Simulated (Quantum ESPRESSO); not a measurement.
# AlAs: band edges against volume, part 2 of 3

How do the gap and the masses of AlAs follow its volume? The cell was relaxed beforehand at this level; its volume lies 3.6 % over that of the starting entry.

Quantum ESPRESSO 7.5; DFT PBE, scalar-relativistic, plane waves, PseudoDojo norm-conserving pseudopotentials, table sr-pbe-0.4.1-standard.

So far, gap (eV): step 4 (band edges, V/V0 = 1) 1.50; step 6 (cell volume -2.0 %) 1.46; step 8 (cell volume +2.0 %) 1.53.

## 9. Cell, V/V0 = 0.96

The cell differs from the one that the last finished run ended in (a 4.077 → 3.995 Å, b 4.077 → 3.995 Å, c 4.077 → 3.995 Å).

Contents of scf.in:

```
&control
   calculation = 'scf'
   prefix = 'x'
   outdir = './tmp'
   pseudo_dir = './pseudo'
   tprnfor = .true.
   tstress = .true.
/
&system
   ibrav = 0
   nat = 2
   ntyp = 2
   ecutwfc = 84.0
   occupations = 'smearing'
   smearing = 'gaussian'
   degauss = 0.001
/
&electrons
   conv_thr = 1.0d-10
   mixing_beta = 0.7
   electron_maxstep = 100
/
ATOMIC_SPECIES
 Al     26.9815  Al.upf
 As     74.9216  As.upf
CELL_PARAMETERS angstrom
     0.000000000    2.825030075    2.825030075
     2.825030075    0.000000000    2.825030075
     2.825030075    2.825030075    0.000000000
ATOMIC_POSITIONS crystal
 Al     0.000000000   0.000000000   0.000000000
 As     0.750000000   0.750000000   0.750000000
K_POINTS automatic
 6 6 6 0 0 0
```

Launch:

```
> OMP_NUM_THREADS=1 mpirun -n 4 pw.x -nk 4 -in scf.in > scf.out
```

The log of the run:

```text
[banner, memory and clock lines left out]
Program PWSCF v.7.5

     Message from routine setup:
     using ibrav=0 with symmetry is DISCOURAGED, use correct ibrav instead

     G-vector sticks info

     bravais-lattice index     =            0
     lattice parameter (alat)  =       7.5498  a.u.
     unit-cell volume          =     304.2957 (a.u.)^3
     number of atoms/cell      =            2
     number of atomic types    =            2
[...]
Total force =     0.000000     Total SCF correction =     0.000000

     Computing stress (Cartesian axis) and pressure

          total   stress  (Ry/bohr**3)                   (kbar)     P=       30.36
   0.00020640  -0.00000000   0.00000000           30.36       -0.00        0.00
  -0.00000000   0.00020640   0.00000000           -0.00       30.36        0.00
   0.00000000   0.00000000   0.00020640            0.00        0.00       30.36

     XML data file, charge density, pseudopotentials, collected wavefunctions
[key lines of the parts left out:]
!    total energy              =    -216.83856520 Ry
the Fermi energy is     7.2094 ev
convergence has been achieved in   8 iterations
```

Wall time 4.1 s (4 MPI ranks of Arm Neoverse V2, shared host); peak memory 0.18 GiB; 16 s of CPU time.

The pressure is 3.04 GPa.

The run ends at a pressure of 3.04 GPa.

## 10. Band edges, V/V0 = 0.96

Contents of bands.in:

```
&control
  verbosity = 'high'
   calculation = 'bands'
   prefix = 'x'
   outdir = './tmp'
   pseudo_dir = './pseudo'
/
&system
  nbnd = 17
   ibrav = 0
   nat = 2
   ntyp = 2
   ecutwfc = 84.0
   occupations = 'smearing'
   smearing = 'gaussian'
   degauss = 0.001
/
&electrons
  diago_full_acc = .true.
  diago_thr_init = 1.0d-9
   conv_thr = 1.0d-10
   mixing_beta = 0.7
   electron_maxstep = 100
/
ATOMIC_SPECIES
 Al     26.9815  Al.upf
 As     74.9216  As.upf
CELL_PARAMETERS angstrom
     0.000000000    2.825030075    2.825030075
     2.825030075    0.000000000    2.825030075
     2.825030075    2.825030075    0.000000000
ATOMIC_POSITIONS crystal
 Al     0.000000000   0.000000000   0.000000000
 As     0.750000000   0.750000000   0.750000000
K_POINTS crystal
 212
   0.000000000  0.500000000  0.500000000 1
   0.000000000  0.517984700  0.517984700 1
   0.017984700  0.500000000  0.517984700 1
   0.017984700  0.517984700  0.500000000 1
   0.012717103  0.512717103  0.525434207 1
  -0.012717103  0.512717103  0.500000000 1
   0.012717103  0.525434207  0.512717103 1
  -0.012717103  0.500000000  0.512717103 1
      [... 204 more points cut here ...]
```

Launch:

```
> OMP_NUM_THREADS=1 mpirun -n 4 pw.x -nk 4 -in bands.in > bands.out
```

The log of the run:

```text
[banner, memory and clock lines left out]
Program PWSCF v.7.5

     Atomic positions and unit cell read from directory:
     ./tmp/x.save/

     Message from routine setup:
     using ibrav=0 with symmetry is DISCOURAGED, use correct ibrav instead

     G-vector sticks info

     bravais-lattice index     =            0
     lattice parameter (alat)  =       7.5498  a.u.
     unit-cell volume          =     304.2957 (a.u.)^3
     number of atoms/cell      =            2
     number of atomic types    =            2
     number of electrons       =        18.00
[...]
k = 0.7325 0.0000-0.0000 (  3972 PWs)   bands (ev):

   -27.8861 -27.8833 -27.8833 -27.8743 -27.8729  -3.3602   1.1392   4.3878
[...]
19.5704

          k = 0.7071 0.0254 0.0000 (  3974 PWs)   bands (ev):

[...]
19.8733

          k = 0.7071 0.0000 0.0254 (  3974 PWs)   bands (ev):

[...]
19.8733

     [... levels at further points cut ...]
          k = 0.0110-0.0110-0.0110 (  3867 PWs)   bands (ev):

   -27.8853 -27.8853 -27.8853 -27.8738 -27.8738  -5.3307   6.5323   6.5659
     6.5659   8.6879  10.8738  10.8770  10.8770  15.5059  15.6079  15.6079
    18.0344

     XML data file, pseudopotentials, collected wavefunctions
```

Elapsed: 38 s, on 4 MPI ranks; peak memory 0.18 GiB.

Principal masses from central differences at 0.008 and 0.03 1/Å; none where several bands meet, where no mass tensor could be fitted or where the gap at the point is too small for a parabola; 0.04 and 0.08 1/Å away from Γ, extrapolated to zero step, since the plane-wave count jumps with k. Band extrema:

```
      band  point  k1   k2   k3  valleys in the zone  degeneracy  E - E_VBM (eV)  direct gap there (eV)  m1 (m_e)  m2 (m_e)  m3 (m_e)  DOS mass of one valley (m_e)  conductivity mass (m_e)  non-parabolicity (1/eV)
conduction      X   0  0.5  0.5                    3           1           1.426                  3.612     0.237     0.237     0.844                         0.362                    0.312                        -
conduction      Γ   0    0    0                    1           1            2.09                   2.09     0.115     0.115     0.115                         0.115                    0.115                     0.63
conduction      L   0  0.5    0                    4           1           2.163                  2.992     0.144     0.144      1.66                         0.325                    0.207                        -
   valence      Γ   0    0    0                    1           3               0                   2.09         -         -         -                             -                        -                        -
```

The gap is 1.426 eV, -69 meV against the first member of the series.

## 11. Cell, V/V0 = 1.04

The cell differs from the one that the last finished run ended in (a 3.995 → 4.103 Å, b 3.995 → 4.103 Å, c 3.995 → 4.103 Å).

Changes to scf.in since step 9:

```diff
@@ -26,5 +26,5 @@
 CELL_PARAMETERS angstrom
-     0.000000000    2.825030075    2.825030075
-     2.825030075    0.000000000    2.825030075
-     2.825030075    2.825030075    0.000000000
+     0.000000000    2.901418958    2.901418958
+     2.901418958    0.000000000    2.901418958
+     2.901418958    2.901418958    0.000000000
 ATOMIC_POSITIONS crystal
```

Launch:

```
> OMP_NUM_THREADS=1 mpirun -n 4 pw.x -nk 4 -in scf.in > scf.out
```

The log of the run:

```text
[banner, memory and clock lines left out]
Program PWSCF v.7.5

     Message from routine setup:
     using ibrav=0 with symmetry is DISCOURAGED, use correct ibrav instead

     G-vector sticks info

     bravais-lattice index     =            0
     lattice parameter (alat)  =       7.7540  a.u.
     unit-cell volume          =     329.6537 (a.u.)^3
     number of atoms/cell      =            2
     number of atomic types    =            2
[...]
Total force =     0.000000     Total SCF correction =     0.000000

     Computing stress (Cartesian axis) and pressure

          total   stress  (Ry/bohr**3)                   (kbar)     P=      -24.06
  -0.00016354  -0.00000000  -0.00000000          -24.06       -0.00       -0.00
  -0.00000000  -0.00016354   0.00000000           -0.00      -24.06        0.00
  -0.00000000   0.00000000  -0.00016354           -0.00        0.00      -24.06

     XML data file, charge density, pseudopotentials, collected wavefunctions
[key lines of the parts left out:]
!    total energy              =    -216.83878486 Ry
the Fermi energy is     5.8703 ev
convergence has been achieved in   9 iterations
```

Wall time 4.5 s (4 MPI ranks); peak memory 0.18 GiB; 18 s of CPU time.

The pressure is -2.41 GPa.

The run ends at a pressure of -2.41 GPa.

## 12. Band edges, V/V0 = 1.04

Contents of bands.in:

```
&control
  verbosity = 'high'
   calculation = 'bands'
   prefix = 'x'
   outdir = './tmp'
   pseudo_dir = './pseudo'
/
&system
  nbnd = 17
   ibrav = 0
   nat = 2
   ntyp = 2
   ecutwfc = 84.0
   occupations = 'smearing'
   smearing = 'gaussian'
   degauss = 0.001
/
&electrons
  diago_full_acc = .true.
  diago_thr_init = 1.0d-9
   conv_thr = 1.0d-10
   mixing_beta = 0.7
   electron_maxstep = 100
/
ATOMIC_SPECIES
 Al     26.9815  Al.upf
 As     74.9216  As.upf
CELL_PARAMETERS angstrom
     0.000000000    2.901418958    2.901418958
     2.901418958    0.000000000    2.901418958
     2.901418958    2.901418958    0.000000000
ATOMIC_POSITIONS crystal
 Al     0.000000000   0.000000000   0.000000000
 As     0.750000000   0.750000000   0.750000000
K_POINTS crystal
 212
   0.000000000  0.500000000  0.500000000 1
   0.000000000  0.518471007  0.518471007 1
   0.018471007  0.500000000  0.518471007 1
   0.018471007  0.518471007  0.500000000 1
   0.013060974  0.513060974  0.526121948 1
  -0.013060974  0.513060974  0.500000000 1
   0.013060974  0.526121948  0.513060974 1
  -0.013060974  0.500000000  0.513060974 1
      [... 204 more points cut here ...]
```

Launch:

```
> OMP_NUM_THREADS=1 mpirun -n 4 pw.x -nk 4 -in bands.in > bands.out
```

The log of the run:

```text
[banner, memory and clock lines left out]
Program PWSCF v.7.5

     Atomic positions and unit cell read from directory:
     ./tmp/x.save/

     Message from routine setup:
     using ibrav=0 with symmetry is DISCOURAGED, use correct ibrav instead

     G-vector sticks info

     bravais-lattice index     =            0
     lattice parameter (alat)  =       7.7540  a.u.
     unit-cell volume          =     329.6537 (a.u.)^3
     number of atoms/cell      =            2
     number of atomic types    =            2
     number of electrons       =        18.00
[...]
k = 0.7332 0.0000-0.0000 (  4264 PWs)   bands (ev):

   -28.7381 -28.7362 -28.7362 -28.7298 -28.7288  -4.0376   0.5476   3.7048
[...]
18.3353

          k = 0.7071 0.0261-0.0000 (  4266 PWs)   bands (ev):

[...]
18.3879

          k = 0.7071 0.0000 0.0261 (  4266 PWs)   bands (ev):

[...]
18.3879

     [... levels at further points cut ...]
          k = 0.0113-0.0113-0.0113 (  4282 PWs)   bands (ev):

   -28.7375 -28.7375 -28.7375 -28.7294 -28.7294  -5.7571   5.6671   5.7083
     5.7083   7.2214   9.8793   9.8829   9.8829  14.2259  14.5884  14.5884
    16.9000

     XML data file, pseudopotentials, collected wavefunctions
```

Elapsed: 42 s, on 4 MPI ranks; peak memory 0.18 GiB; 2.8 min of CPU time.

Principal masses from central differences at 0.008 and 0.03 1/Å; none where several bands meet, where no mass tensor could be fitted or where the gap at the point is too small for a parabola; 0.04 and 0.08 1/Å away from Γ, extrapolated to zero step, since the plane-wave count jumps with k. Band extrema:

```csv
band,point,k1,k2,k3,valleys in the zone,degeneracy,E - E_VBM (eV),direct gap there (eV),m1 (m_e),m2 (m_e),m3 (m_e),DOS mass of one valley (m_e),conductivity mass (m_e),non-parabolicity (1/eV)
conduction,X,0,0.5,0.5,3,1,1.556,3.567,0.248,0.248,0.954,0.389,0.33,-
conduction,Γ,0,0,0,1,1,1.473,1.473,0.0896,0.0896,0.0896,0.0896,0.0896,0.77
conduction,L,0,0.5,0,4,1,1.871,2.644,0.139,0.139,1.66,0.317,0.2,-
valence,Γ,0,0,0,1,3,0,1.473,-,-,-,-,-,-
```

The gap is 1.473 eV, -22 meV against the first member of the series.

## 13. Cell, V/V0 = 0.94

The cell differs from the one that the last finished run ended in (a 4.103 → 3.967 Å, b 4.103 → 3.967 Å, c 4.103 → 3.967 Å).

Changes to scf.in since step 11:

```diff
@@ -26,5 +26,5 @@
 CELL_PARAMETERS angstrom
-     0.000000000    2.901418958    2.901418958
-     2.901418958    0.000000000    2.901418958
-     2.901418958    2.901418958    0.000000000
+     0.000000000    2.805273974    2.805273974
+     2.805273974    0.000000000    2.805273974
+     2.805273974    2.805273974    0.000000000
 ATOMIC_POSITIONS crystal
```

Launch:

```
> OMP_NUM_THREADS=1 mpirun -n 4 pw.x -nk 4 -in scf.in > scf.out
```

The log of the run:

```text
[banner, memory and clock lines left out]
Program PWSCF v.7.5

     Message from routine setup:
     using ibrav=0 with symmetry is DISCOURAGED, use correct ibrav instead

     G-vector sticks info

     bravais-lattice index     =            0
     lattice parameter (alat)  =       7.4970  a.u.
     unit-cell volume          =     297.9562 (a.u.)^3
     number of atoms/cell      =            2
     number of atomic types    =            2
[...]
Total force =     0.000000     Total SCF correction =     0.000000

     Computing stress (Cartesian axis) and pressure

          total   stress  (Ry/bohr**3)                   (kbar)     P=       47.96
   0.00032605  -0.00000000  -0.00000000           47.96       -0.00       -0.00
  -0.00000000   0.00032605   0.00000000           -0.00       47.96        0.00
  -0.00000000   0.00000000   0.00032605           -0.00        0.00       47.96

     XML data file, charge density, pseudopotentials, collected wavefunctions
[key lines of the parts left out:]
!    total energy              =    -216.83688287 Ry
the Fermi energy is     7.5730 ev
convergence has been achieved in   8 iterations
```

Wall time 4.1 s (4 MPI ranks); peak memory 0.18 GiB; 16 s of CPU time.

The pressure is 4.80 GPa.

The run ends at a pressure of 4.80 GPa.

## 14. Band edges, V/V0 = 0.94

Contents of bands.in:

```
&control
  verbosity = 'high'
   calculation = 'bands'
   prefix = 'x'
   outdir = './tmp'
   pseudo_dir = './pseudo'
/
&system
  nbnd = 17
   ibrav = 0
   nat = 2
   ntyp = 2
   ecutwfc = 84.0
   occupations = 'smearing'
   smearing = 'gaussian'
   degauss = 0.001
/
&electrons
  diago_full_acc = .true.
  diago_thr_init = 1.0d-9
   conv_thr = 1.0d-10
   mixing_beta = 0.7
   electron_maxstep = 100
/
ATOMIC_SPECIES
 Al     26.9815  Al.upf
 As     74.9216  As.upf
CELL_PARAMETERS angstrom
     0.000000000    2.805273974    2.805273974
     2.805273974    0.000000000    2.805273974
     2.805273974    2.805273974    0.000000000
ATOMIC_POSITIONS crystal
 Al     0.000000000   0.000000000   0.000000000
 As     0.750000000   0.750000000   0.750000000
K_POINTS crystal
 212
   0.000000000  0.500000000  0.500000000 1
   0.000000000  0.517858929  0.517858929 1
   0.017858929  0.500000000  0.517858929 1
   0.017858929  0.517858929  0.500000000 1
   0.012628170  0.512628170  0.525256339 1
  -0.012628170  0.512628170  0.500000000 1
   0.012628170  0.525256339  0.512628170 1
  -0.012628170  0.500000000  0.512628170 1
      [... 204 more points cut here ...]
```

Launch:

```
> OMP_NUM_THREADS=1 mpirun -n 4 pw.x -nk 4 -in bands.in > bands.out
```

The log of the run:

```text
[banner, memory and clock lines left out]
Program PWSCF v.7.5

     Atomic positions and unit cell read from directory:
     ./tmp/x.save/

     Message from routine setup:
     using ibrav=0 with symmetry is DISCOURAGED, use correct ibrav instead

     G-vector sticks info

     bravais-lattice index     =            0
     lattice parameter (alat)  =       7.4970  a.u.
     unit-cell volume          =     297.9562 (a.u.)^3
     number of atoms/cell      =            2
     number of atomic types    =            2
     number of electrons       =        18.00
[...]
k = 0.7324-0.0000 0.0000 (  3892 PWs)   bands (ev):

   -27.6541 -27.6510 -27.6510 -27.6413 -27.6396  -3.1746   1.3019   4.5769
[...]
19.9014

          k = 0.7071 0.0253 0.0000 (  3892 PWs)   bands (ev):

[...]
20.2205

          k = 0.7071 0.0000 0.0253 (  3892 PWs)   bands (ev):

[...]
20.2205

     [... levels at further points cut ...]
          k = 0.0109-0.0109-0.0109 (  3839 PWs)   bands (ev):

   -27.6532 -27.6532 -27.6532 -27.6406 -27.6406  -5.2144   6.7705   6.8028
     6.8028   9.0908  11.1469  11.1501  11.1501  15.8591  15.8875  15.8875
    18.3449

     XML data file, pseudopotentials, collected wavefunctions
```

It took 38 s on 4 MPI ranks; peak memory 0.18 GiB; 2.5 min of CPU time.

Principal masses from central differences at 0.008 and 0.03 1/Å; none where several bands meet, where no mass tensor could be fitted or where the gap at the point is too small for a parabola; 0.04 and 0.08 1/Å away from Γ, extrapolated to zero step, since the plane-wave count jumps with k. Band extrema:

```csv
band,point,k1,k2,k3,valleys in the zone,degeneracy,E - E_VBM (eV),direct gap there (eV),m1 (m_e),m2 (m_e),m3 (m_e),DOS mass of one valley (m_e),conductivity mass (m_e),non-parabolicity (1/eV)
conduction,X,0,0.5,0.5,3,1,1.388,3.622,0.234,0.234,0.821,0.356,0.307,-
conduction,Γ,0,0,0,1,1,2.257,2.257,0.121,0.121,0.121,0.121,0.121,-
conduction,L,0,0.5,0,4,1,2.242,3.086,0.145,0.145,1.66,0.327,0.209,-
valence,Γ,0,0,0,1,3,0,2.257,-,-,-,-,-,-
```

The gap is 1.388 eV, -107 meV against the first member of the series.

## 15. Cell, V/V0 = 1.06

The cell differs from the one that the last finished run ended in (a 3.967 → 4.129 Å, b 3.967 → 4.129 Å, c 3.967 → 4.129 Å).

Changes to scf.in since step 13:

```diff
@@ -26,5 +26,5 @@
 CELL_PARAMETERS angstrom
-     0.000000000    2.805273974    2.805273974
-     2.805273974    0.000000000    2.805273974
-     2.805273974    2.805273974    0.000000000
+     0.000000000    2.919899832    2.919899832
+     2.919899832    0.000000000    2.919899832
+     2.919899832    2.919899832    0.000000000
 ATOMIC_POSITIONS crystal
```

Launch:

```
> OMP_NUM_THREADS=1 mpirun -n 4 pw.x -nk 4 -in scf.in > scf.out
```

The log of the run:

```text
[banner, memory and clock lines left out]
Program PWSCF v.7.5

     Message from routine setup:
     using ibrav=0 with symmetry is DISCOURAGED, use correct ibrav instead

     G-vector sticks info

     bravais-lattice index     =            0
     lattice parameter (alat)  =       7.8034  a.u.
     unit-cell volume          =     335.9932 (a.u.)^3
     number of atoms/cell      =            2
     number of atomic types    =            2
[...]
Total force =     0.000000     Total SCF correction =     0.000000

     Computing stress (Cartesian axis) and pressure

          total   stress  (Ry/bohr**3)                   (kbar)     P=      -34.40
  -0.00023386   0.00000000  -0.00000000          -34.40        0.00       -0.00
   0.00000000  -0.00023386  -0.00000000            0.00      -34.40       -0.00
  -0.00000000  -0.00000000  -0.00023386           -0.00       -0.00      -34.40

     XML data file, charge density, pseudopotentials, collected wavefunctions
[key lines of the parts left out:]
!    total energy              =    -216.83752338 Ry
the Fermi energy is     6.2544 ev
convergence has been achieved in   9 iterations
```

The job ended after 4.6 s (4 MPI ranks; peak memory 0.18 GiB).

The pressure is -3.44 GPa.

The run ends at a pressure of -3.44 GPa.

[end of part 2 of 3]

[Launcher and loader lines and one remark on files are left out of these logs.]

[Logs are printed without paths, hosts, clocks, repeated set-up lines and the standing remarks that a program may print on its own settings, such as how far it seeks lower states.]

[Hosts, paths, dates, database ids (printed as entryN), source tags and the programs' standing remarks are cut or masked in the printed files.]
